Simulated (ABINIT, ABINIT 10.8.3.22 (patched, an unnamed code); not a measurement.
**A GW chain in ABINIT: NaMgF3 (Pm-3m)**

Wanted: ground state, empty states, screening and self-energy for NaMgF3 (Pm-3m).

Calculated with ABINIT 10.8.3.22 (patched build); LDA and many-body steps on it, plane waves.

## (1) The structure

Symmetry: Pm-3m, No. 221, cubic system. The conventional cell has a = 3.951 Å, b = 3.951 Å, c = 3.951 Å, α = 90.00°, β = 90.00°, γ = 90.00°. Nearest to Na lie 12 F at 2.79 Å. Mg has 6 F at 1.98 Å nearest. F has 2 Mg at 1.98 Å and 4 Na at 2.79 Å nearest. Farther neighbours and most contacts between anions are not listed.

The cell and positions are those that the Materials Project relaxed with its own functionals (PBE, PBE+U or r2SCAN), kept fixed.

## (2) Ground state

This step: ABINIT 10.8.3.22 (patched build); DFT, LDA, plane waves, norm-conserving pseudopotentials.

The ground-state density comes first.

File run.abi:

```
acell 3*1.0 Angstrom
rprim 
  3.950839000000 0.000000000000 0.000000000000
  0.000000000000 3.950839000000 0.000000000000
  0.000000000000 0.000000000000 3.950839000000
ntypat 3
znucl 11 12 9
natom 5
typat 1 2 3 3 3
xred 
  0.000000000000 0.000000000000 0.000000000000
  0.500000000000 0.500000000000 0.500000000000
  0.500000000000 0.500000000000 0.000000000000
  0.500000000000 0.000000000000 0.500000000000
  0.000000000000 0.500000000000 0.500000000000
pp_dirpath "pseudos"
pseudos "Na.upf, Mg.upf, F.upf"
ecut 38
ngkpt 6 6 6
nshiftk 1
shiftk 0 0 0
kptopt 1
chksymbreak 0
nband 26
occopt 1
tolvrs 1e-10
nstep 60
prtwf 0
optforces 0
optstress 0
indata_prefix "in"
outdata_prefix "out"
tmpdata_prefix "tmp"
```

The run is started by

```console
$ abinit run.abi > log
```

Numbers of over 12 decimals in the logs are rounded to 6 here.

The program printed:

```text
.Version 10.8.3.22 of ABINIT. v10.8.2 released Aug 2026.

 Symmetries : space group Pm -3 m (#221); Bravais cP (primitive cubic)
================================================================================
 Values of the parameters that define the memory need of the present run
     intxc =       0    ionmov =       0      iscf =       7    lmnmax =       5
     lnmax =       5     mgfft =      45  mpssoang =       3    mqgrid =    3001
     natom =       5  nloc_mem =       1    nspden =       1   nspinor =       1
    nsppol =       1      nsym =      48    n1xccc =    2501    ntypat =       3
    occopt =       1   xclevel =       1
-    mband =          26        mffmem =           1         mkmem =          20
       mpw =        4677          nfft =       91125          nkpt =          20
================================================================================
  Rough estimation (10% accuracy) of disk space for files :
================================================================================

--------------------------------------------------------------------------------
------------- Echo of variables that govern the present computation ------------
--------------------------------------------------------------------------------
 -outvars: echo values of preprocessed input variables --------
            acell      1.8897261259E+00  1.8897261259E+00  1.8897261259E+00 Bohr

      chksymbreak           0
             ecut      3.80000000E+01 Hartree
-          fftalg         112

              ixc       -1012
              kpt      0.00000000E+00  0.00000000E+00  0.00000000E+00
                       1.66666667E-01  0.00000000E+00  0.00000000E+00
                       3.33333333E-01  0.00000000E+00  0.00000000E+00
                       5.00000000E-01  0.00000000E+00  0.00000000E+00
                       1.66666667E-01  1.66666667E-01  0.00000000E+00
                       3.33333333E-01  1.66666667E-01  0.00000000E+00
                       5.00000000E-01  1.66666667E-01  0.00000000E+00
                       3.33333333E-01  3.33333333E-01  0.00000000E+00
                       5.00000000E-01  3.33333333E-01  0.00000000E+00
   [... 9 further rows ...]
                       5.00000000E-01  5.00000000E-01  3.33333333E-01
                       5.00000000E-01  5.00000000E-01  5.00000000E-01
         kptrlatt        6    0    0      0    6    0      0    0    6
          kptrlen      4.47960221E+01
P           mkmem          20
            natom           5
            nband          26
            ngfft          45      45      45
             nkpt          20
            nstep          60
             nsym          48
           ntypat           3
              occ      2.000000  2.000000  2.000000  2.000000  2.000000  2.000000
                       2.000000  2.000000  2.000000  2.000000  2.000000  2.000000
                       2.000000  2.000000  2.000000  2.000000  2.000000  2.000000
                       2.000000  2.000000  0.000000  0.000000  0.000000  0.000000
                       0.000000  0.000000
        optforces           0
        optstress           0
            prtwf           0
            rprim      3.9508390000E+00  0.0000000000E+00  0.0000000000E+00
[...]
spgroup         221

           tolvrs      1.00000000E-10

             xred      0.0000000000E+00  0.0000000000E+00  0.0000000000E+00
[...]
znucl       11.00000   12.00000    9.00000

================================================================================

 chkinp: Checking input parameters for consistency.

================================================================================
== DATASET  1 ==================================================================
-   mpi_nproc: 1, omp_nthreads: -1 (-1 if OMP is not activated)

--- !DatasetInfo
iteration_state: {dtset: 1, }
dimensions: {natom: 5, nkpt: 20, mband: 26, nsppol: 1, nspinor: 1, nspden: 1, mpw: 4677, }
cutoff_energies: {ecut:  38.0, pawecutdg:  -1.0, }
electrons: {nelect:   4.00000000E+01, charge:   0.00000000E+00, occopt:   1.00000000E+00, tsmear:   1.00000000E-02, }

 Real(R)+Recip(G) space primitive vectors, cartesian coordinates (Bohr,Bohr^-1):
 R(1)=  7.4660037  0.0000000  0.0000000  G(1)=  0.1339405  0.0000000  0.0000000
 R(2)=  0.0000000  7.4660037  0.0000000  G(2)=  0.0000000  0.1339405  0.0000000
 R(3)=  0.0000000  0.0000000  7.4660037  G(3)=  0.0000000  0.0000000  0.1339405
 Unit cell volume ucvol=  4.1616409E+02 bohr^3
 Angles (23,13,12)=  9.00000000E+01  9.00000000E+01  9.00000000E+01 degrees

 getcut: wavevector=  0.0000  0.0000  0.0000  ngfft=  45  45  45
         ecut(hartree)=     38.000   => boxcut(ratio)=   2.12377

--- Pseudopotential description ------------------------------------------------
- Na Generated using ONCVPSP code by D. R. Hamann
- 11.00000   9.00000  180309                  znucl, zion, pspdat
12 -1012 1 -1 1968                            pspcod,pspxc,lmax,lloc,mmax
     nproj     2     2     0
  pspatm : epsatm=    9.37365322
         --- l  ekb(1:nproj) -->
[...]
pspatm: atomic psp has been read  and splines computed

- Mg Generated using ONCVPSP code by D. R. Hamann
- 12.00000  10.00000  180309                  znucl, zion, pspdat
12 -1012 1 -1 1510                            pspcod,pspxc,lmax,lloc,mmax
     nproj     2     2     0
  pspatm : epsatm=    9.23542517
         --- l  ekb(1:nproj) -->
[...]
pspatm: atomic psp has been read  and splines computed

- F Generated using ONCVPSP code by D. R. Hamann
-  9.00000   7.00000  201202                  znucl, zion, pspdat
12 -1012 2 -1 824                             pspcod,pspxc,lmax,lloc,mmax
     nproj     2     2     1
  pspatm : epsatm=    4.94580260
         --- l  ekb(1:nproj) -->
[...]
2   -2.364936
 pspatm: atomic psp has been read  and splines computed

   1.33785945E+03                                ecore*ucvol(ha*bohr**3)
--------------------------------------------------------------------------------

_setup2: Arith. and geom. avg. npw (full set) are    4656.079    4656.059

================================================================================

--- !BeginCycle
iteration_state: {dtset: 1, }
solver: {iscf: 7, nstep: 60, nline: 4, wfoptalg: 0, }
tolerances: {tolvrs: 1.00E-10, }

     iter   Etot(hartree)      deltaE(h)  residm     vres2
 ETOT  1  -178.75749606091    -1.788E+02 1.205E-01 4.534E+02
 ETOT  2  -178.82682026037    -6.932E-02 3.355E-03 2.998E+02
 ETOT  3  -178.95495195598    -1.281E-01 4.937E-03 1.685E+01
 ETOT  4  -178.95813791783    -3.186E-03 1.680E-03 3.370E-01
 ETOT  5  -178.95818210215    -4.418E-05 5.194E-04 9.594E-02
 ETOT  6  -178.95819711814    -1.502E-05 2.495E-04 1.387E-03
 ETOT  7  -178.95819735447    -2.363E-07 7.278E-05 1.098E-04
 ETOT  8  -178.95819737489    -2.042E-08 7.889E-05 4.346E-06
 ETOT  9  -178.95819737552    -6.261E-10 5.026E-05 2.638E-07
 ETOT 10  -178.95819737557    -4.843E-11 5.629E-05 5.967E-10
 ETOT 11  -178.95819737557    -8.953E-12 3.619E-05 1.108E-11

 At SCF step   11       vres2   =  1.11E-11 < tolvrs=  1.00E-10 =>converged.

--- !ResultsGS
iteration_state: {dtset: 1, }
comment   : Summary of ground state results
lattice_vectors:
- [  7.4660037,   0.0000000,   0.0000000, ]
- [  0.0000000,   7.4660037,   0.0000000, ]
- [  0.0000000,   0.0000000,   7.4660037, ]
lattice_lengths: [   7.46600,    7.46600,    7.46600, ]
lattice_angles: [ 90.000,  90.000,  90.000, ] # degrees, (23, 13, 12)
lattice_volume:   4.1616409E+02
convergence: {deltae: -8.953E-12, res2:  1.108E-11, residm:  3.619E-05, diffor:  0.000E+00, }
etotal    :  -1.78958197E+02
entropy   :   0.00000000E+00
fermie    :  -4.11580900E-02
cartesian_stress_tensor: null
pressure_GPa: null
xred      :
- [  0.0000E+00,   0.0000E+00,   0.0000E+00, Na]
- [  5.0000E-01,   5.0000E-01,   5.0000E-01, Mg]
- [  5.0000E-01,   5.0000E-01,   0.0000E+00,  F]
- [  5.0000E-01,   0.0000E+00,   5.0000E-01,  F]
- [  0.0000E+00,   5.0000E-01,   5.0000E-01,  F]
cartesian_forces: null
force_length_stats: {min: null, max: null, mean: null, }

 Integrated electronic density in atomic spheres:
 ------------------------------------------------
 Atom  Sphere_radius  Integrated_density
[...]
================================================================================

 ----iterations are completed or convergence reached----

 Mean square residual over all n,k,spin=   11.681E-08; max=  36.187E-06
 reduced coordinates (array xred) for    5 atoms
       0.000000000000      0.000000000000      0.000000000000
       0.500000000000      0.500000000000      0.500000000000
       0.500000000000      0.500000000000      0.000000000000
       0.500000000000      0.000000000000      0.500000000000
       0.000000000000      0.500000000000      0.500000000000
 rms dE/dt=  0.0000E+00; max dE/dt=  0.0000E+00; dE/dt below (all hartree)
    1       0.000000000000      0.000000000000      0.000000000000
    2       0.000000000000      0.000000000000      0.000000000000
    3       0.000000000000      0.000000000000      0.000000000000
    4       0.000000000000      0.000000000000      0.000000000000
    5       0.000000000000      0.000000000000      0.000000000000

 cartesian coordinates (angstrom) at end:
    1      0.000000     0.000000     0.000000
    2      1.975420     1.975420     1.975420
    3      1.975420     1.975420     0.000000
    4      1.975420     0.000000     1.975420
    5      0.000000     1.975420     1.975420
 length scales=  1.889726125908  1.889726125908  1.889726125908 bohr
              =  1.000000000000  1.000000000000  1.000000000000 angstroms
 prteigrs : about to open file out_EIG
 Fermi (or HOMO) energy (hartree) =  -0.04116   Average Vxc (hartree)=  -0.36670
 Eigenvalues (hartree) for nkpt=  20  k points:
 kpt#   1, nband= 26, wtk=  0.00463, kpt=  0.0000  0.0000  0.0000 (reduced coord)
  -2.60645   -1.78935   -1.41006   -1.41006   -1.41006   -0.77811   -0.77811   -0.77811
  -0.76984   -0.74049   -0.74049   -0.13970   -0.13970   -0.13970   -0.06484   -0.06484
  -0.06484   -0.05793   -0.05793   -0.05793    0.16649    0.43276    0.44281    0.44281
   0.50981    0.50981
 prteigrs : prtvol=0 or 1, do not print more k-points.

--- !EnergyTerms
iteration_state     : {dtset: 1, }
comment             : Components of total free energy in Hartree
kinetic             :  1.10207775989165E+02
hartree             :  5.99384425451806E+01
xc                  : -3.07030106433699E+01
Ewald energy        : -1.00905929746381E+02
psp_core            :  3.21474027495280E+00
local_psp           : -1.79452070091710E+02
non_local_psp       : -4.12581457034120E+01
total_energy        : -1.78958197375574E+02
total_energy_eV     : -4.86970063067125E+03
band_energy         : -2.80969508185148E+01

== END DATASET(S) ==============================================================
================================================================================

 -outvars: echo values of variables after computation  --------
           etotal     -1.7895819738E+02
            nband          26
             nkpt          20
          spgroup         221
 [... the other variables as echoed above ...]

 Calculation completed.
```

Wall time 69 s (1 MPI rank of Arm Neoverse V2, shared host); peak memory 0.11 GiB.

This step gave:

```yaml
total_energy: -4869.7006 eV
gap: 5.650 eV
k_of_the_valence_top: 0.5, 0.5, 0.5
k_of_the_conduction_bottom: 0, 0, 0
least_direct_gap: 6.107 eV
```

The gap is indirect, with the least direct gap 0.46 eV higher.

(Part 1 of 3 ends here.)

[Paths, hosts, dates, memory and timing lines, banners, echoed tables and standing remarks are left out of the program output.]

[Logs are printed without paths, hosts, clocks, repeated set-up lines and the standing remarks that a program may print on its own settings, such as how far it seeks lower states.]

[Runs of the session that timed out or met a known fault of the program may be left out.]

[Hosts, paths, dates, database ids (printed as entryN), source tags and the programs' standing remarks are cut or masked in the printed files.]

[G0W0 gaps are taken among the corrected bands and points alone; a level outside them can change the order at an edge.]

[Where the unnamed code stands beside ABINIT at settings called matched, ABINIT's density can come from a denser mesh and the files from another edition; pairs whose starting gaps differed by over 0.03 eV were left out, so agreement reads better than it is.]
